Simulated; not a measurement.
# N_i (9-fold void) in Be3N2 (P6_3/mmc), charge −3, part 2 of 2

Aim: the structure, spin and electronic states of N_i (9-fold void) in Be3N2 (P6_3/mmc) with charge −3. The model is a cell of 120 host atoms with 1 N put in.

Plane-wave PAW DFT, PBEsol; relaxation and single points of a defect supercell at fixed charge in a uniform background.

So far: The structure; Relaxation, PBEsol.

**2. Relaxation, PBEsol (continued)**

Level of this step: plane-wave PAW DFT, PBEsol; relaxation of all atoms of a defect supercell at fixed charge in a uniform background.

The steps of the relaxation:

```tsv
step	energy less that of the first step (eV)	largest force component (eV/Å)
1	0.0000	5.4584
2	-5.5787	4.9117
3	-10.5222	1.5501
4	-11.8031	1.1316
5	-12.2109	0.3058
6	-12.3874	0.8223
7	-12.7234	1.0681
8	-13.4369	0.5402
9	-13.7204	0.3319
10	-13.8304	0.0454
11	-13.8347	0.0167
```

The atoms that moved most (Å, from the sites as typed, ahead of the random displacement, the mean shift of all atoms taken out):

```tsv
atom	dx	dy	dz	length
N121	0.527	0.304	0.818	1.019
N110	0.558	0.321	0.699	0.951
Be91	0.601	0.344	0.013	0.693
Be39	0.549	0.317	-0.024	0.634
Be45	-0.003	0.038	-0.373	0.375
Be73	0.032	-0.021	-0.373	0.375
Be107	-0.193	-0.111	0.230	0.321
Be97	-0.136	-0.233	-0.143	0.305
```

The largest force component ends at 0.0167 eV/Å, within the tolerance of 0.02 eV/Å. The energy fell by 13.83 eV, counted from the randomly displaced start.

Neighbours of N121 at the end:

```tsv
atom	distance (Å)
Be91	1.553
Be97	1.558
Be68	1.559
Be39	1.613
Be107	1.633
N110	2.232
N89	2.378
N118	2.379
N51	2.425
N79	2.426
```

**3. Levels and charges at this geometry**

The relaxed structure is kept and the sampling changed to a 2×2×2 shifted mesh. This run also reports how far each state near the gap is spread.

The sampling is now a 2×2×2 shifted mesh.

Contents of qm3.point/input.yaml:

```yaml
crystal:
  checkpoint: "../qm3.relax.run"
  host: checkpoint
total_charge: -3
basis:
  ecutwfc: 420
  xc_grid: 2
hamiltonian:
  xc: pbesol
kpoints:
  mp_grid: { grid: [2, 2, 2], shift: [0.5, 0.5, 0.5] }
scf:
  occupations: { method: fermi_dirac, width: 0.01 }
  max_iter: 100
output:
  forces: true
  eigenvalues: true
  charged_corrections:
    epsilon: [4.54, 4.54, 5.47]
    static_epsilon: [11.71, 11.71, 32.82]
    defect_position: [0.5, 0.833333, 0.835757]
  eigenstates: { localisation: true }
  populations: true
checkpoint:
  read: "../qm3.relax.run"
  write: "../qm3.point.run"
  compress: false
  write_wavefunctions: false
  write_every: 100000
```

On the command line:

```console
> dft run input.yaml --threads 4 --pin off --max-ram 7536MiB --backend cpu --events-out ev --progress --plain --runs-dir out
```

Numbers of over 12 decimals in the logs are rounded to 6 here.

The program printed:

```text
[...]
crystal.checkpoint: the structure is that of <dir>, a `relax` run, at its step 11: its result, under pbesol at a charge of -3 e; 121 atoms read, 0 with a starting moment; crystal.structure_sha256 for this input is
[...]
Crystal: 121 atoms, lattice volume = 812.349 Å³
Basis set: ecut = 420 eV, 15933 PW (Γ), exchange–correlation on 144×144×144 points (8 copies of the dense FFT grid, shifted against one another)
Bands: 317, of which v1, the nominal top of the filled ones, is band 196 counted from 1 (195 counted from 0)
Symmetry: 1 space group operations
[...]
k-points: 4 of 8 (time reversal used)
[...]
Stability of the state it starts from, as read at its close in the unpolarized treatment: not read negative (Ritz values of 1 − χ₀K, real part plus size of imaginary part, from 1.2 to 1.6, by its mixing steps under no symmetry)
[...]
iter 1 solved again at ethr=2.31e-7 eV; its pass at ethr=3.10e-3 eV (dr2=9.06e-4 eV) is discarded
[...]
SCF iter   6: F=-25149.964594 eV  HF=-25149.964594 eV  |F-HF|=3.97e-10  |Δ(HF+E_count)|=   1.24e-9  Δρ=2.06e-7  dr2=5.44e-10  ethr=1.40e-12  ⟨swp⟩=16.5  Hψ=6379  notcnv=0
SCF 1 converged in 6 iterations: F = -25149.964594 eV  dr2 = 5.44e-10
[...]
SCF converged after 6 iterations
Free energy (F): -25149.964594 eV
[...]
Internal energy: -25149.964594 eV  (E = F + TS)
E sigma→0 (E₀):  -25149.964594 eV
Fermi energy:    10.637211 eV
[...]
--- Forces (eV/Å), atoms counted from 1 ---
  atom   1  Be     0.01109398     0.01628770     0.01271899
  atom   2  Be    -0.00799693     0.00271855     0.00610368
  [... 36 atoms left out ...]
  atom  39  Be    -0.00683666     0.00510861    -0.00873294
  [... 8 atoms left out ...]
  atom  48  Be     0.00123104    -0.00193680    -0.00059845
  [... 11 atoms left out ...]
  atom  60  N     -0.00259623     0.00109898     0.00097541
  [... 7 atoms left out ...]
  atom  68  Be     0.00915373    -0.01792310    -0.00797863
  [... 7 atoms left out ...]
  atom  76  Be    -0.00147160    -0.00297771     0.00267940
  [... 12 atoms left out ...]
  atom  89  N     -0.00305613     0.00589521    -0.00716701
  [... 7 atoms left out ...]
  atom  97  Be     0.01092712     0.00694097    -0.00165545
  [... 9 atoms left out ...]
  atom 107  Be     0.00501788    -0.00178697    -0.00394244
  [... 10 atoms left out ...]
  atom 118  N     -0.00094484    -0.00391899    -0.00164248
  [... 2 atoms left out ...]
  atom 121  N     -0.00593834     0.00789785    -0.00839907
  max |Σ_I F_I| component: 4.53e-5 eV/Å
[...]
F Makov-Payne    = n/a  (the rows are of the electrons' constant alone; dft place-levels tells what screens the charge)
[...]
--- Band table (eV) ---
[...]
[... further k-points left out ...]
--- Löwdin populations: 121 sites ---
  site symbol       q [e]
     0     Be      0.5236
     1     Be      0.5175
  [... 36 atoms left out ...]
    38     Be      0.5007
  [... 8 atoms left out ...]
    47     Be      0.5286
  [... 11 atoms left out ...]
    59      N      6.8433
  [... 7 atoms left out ...]
    67     Be      0.5037
  [... 7 atoms left out ...]
    75     Be      0.5285
  [... 12 atoms left out ...]
    88      N      6.8895
  [... 7 atoms left out ...]
    96     Be      0.5037
  [... 9 atoms left out ...]
   106     Be      0.4957
  [... 10 atoms left out ...]
   117      N      6.8895
  [... 2 atoms left out ...]
   120      N      6.9686
  spilling = 0.049479 (of n_electrons = 392.000000)
```

It took 69 s on 4 threads of Intel Xeon Platinum 8488C (Sapphire Rapids), shared host; peak memory 4.6 GiB.

Under PBEsol at a 2×2×2 shifted mesh the largest force component on this structure is 0.04 eV/Å.

From eigenstates.tsv, first k-point; energies on the run's zero. The participation number counts the atoms that a state is spread over, of 121; bands count from 0.

```tsv
spin	band	energy (eV)	occupation	participation	largest share on	share
both	190	7.607	2.00	41.0	N87	0.07
both	191	7.672	2.00	35.6	N116	0.08
both	192	7.856	2.00	52.5	N116	0.05
both	193	8.254	2.00	13.8	N121	0.19
both	194	8.341	2.00	10.9	N121	0.24
both	195	9.428	2.00	6.1	N110	0.31
both	196	12.234	0.00	90.0	Be96	0.02
both	197	12.402	0.00	85.0	Be46	0.03
both	198	12.428	0.00	84.8	Be78	0.03
both	199	12.875	0.00	73.2	Be13	0.03
both	200	12.947	0.00	77.8	Be77	0.03
```

Under PBEsol at the first k-point of a 2×2×2 shifted mesh, the highest filled state is spread over 6 of 121 atoms, and the lowest empty one, 2.81 eV above it, is spread over 90 of 121 atoms.

Valence electrons by atom (Löwdin), nearest atoms first, with the excess over far atoms of the same element, which can also hold differences between inequivalent host sites (the log counts sites from 0):

```tsv
atom	distance from the centre (Å)	electrons	excess
N121	1.02	6.969	0.135
Be39	1.29	0.501	-0.021
Be107	1.54	0.496	-0.026
Be97	1.80	0.504	-0.018
Be68	1.80	0.504	-0.018
N60	1.84	6.843	0.009
N118	1.98	6.889	0.055
N89	1.98	6.889	0.055
```

From the caveats of place-levels on the PBEsol run of this state at a 2×2×2 shifted mesh, each cut to its opening words:

- charge −3: it parts from the run at its places by a charge that spreads by about 1.9 Å along one vector (1.5 Å or more is wide), by the spins about the atoms, where the [...]
- charge −3: its alignment with the host at atomic sites is doubtful: a part of the defect, N at [0.7327, 0.8332, 0.0718], stands 3.24 Å off the defect's place or the [...]
- charge −3: the far atoms show a dipole or second moment of the defect's charge, for which the correction takes or leaves out 1.562 eV: further moments aren't read, and [...]
- charge −3: its displacements don't fall off away from the defect: farther atoms stand 0.069 Å off the host's places

**4. Summary of results**

| Item | Value |
| --- | --- |
| charge | −3 |
| total moment | none, the run has no spin polarisation |
| energy gained in the first finished relaxation of this state as set up | 13.83 eV, from the start as set up |
| largest displacement from the places given at the start | 1.02 Å |
| neighbours of N121 | Be 1.55, Be 1.56, Be 1.56, Be 1.61, Be 1.63, N 2.23 Å |
| highest filled state at the first k-point | spread over 6 of 121 atoms |
| lowest empty state at the first k-point | 2.81 eV above it, spread over 90 of 121 atoms |

What this shows: At charge −3 the cell relaxes by 13.83 eV from its start (a figure that depends in part on that start) in its first finished relaxation; after the last one (PBEsol) atoms stand up to 1.02 Å from the places given at the start; at the first k-point the highest filled state is spread over 6 of 121 atoms and the lowest empty one lies 2.81 eV above it. place-levels (PBEsol) holds charge −3 at 0 μB (lowest) and 2 μB (1.91 eV over the lowest), and puts (−2/−3) at 2.55 eV (no change of the lowest state) above the valence top, with a gap of 3.25 eV. The energy fell by 13.835 eV from the randomly displaced start; against the sites as typed, N121 ends farthest off, by 1.02 Å, once the mean shift is taken out. N121 ends 1.02 Å from where it was put, so the defect's name tells the start alone. Against a neutral run at the same places, place-levels reads the difference in charge as wide (1.85 Å where it is widest against the cell, wide from 1.47 Å); the carrier so read can be that of either run. Keep in mind: PBEsol makes the gap too small and tends to spread out bound carriers.

[Logs are printed without paths, hosts, clocks, repeated set-up lines and the standing remarks that a program may print on its own settings, such as how far it seeks lower states.]

[Hosts, paths, dates, database ids (printed as entryN), source tags and the programs' standing remarks are cut or masked in the printed files.]

[A defect's name tells the site on which it was built; relaxed atoms can leave that site.]

[For some hosts the program warned that the k-mesh of the response run may be too coarse for force constants and the static dielectric constant; such warnings are not shown here.]
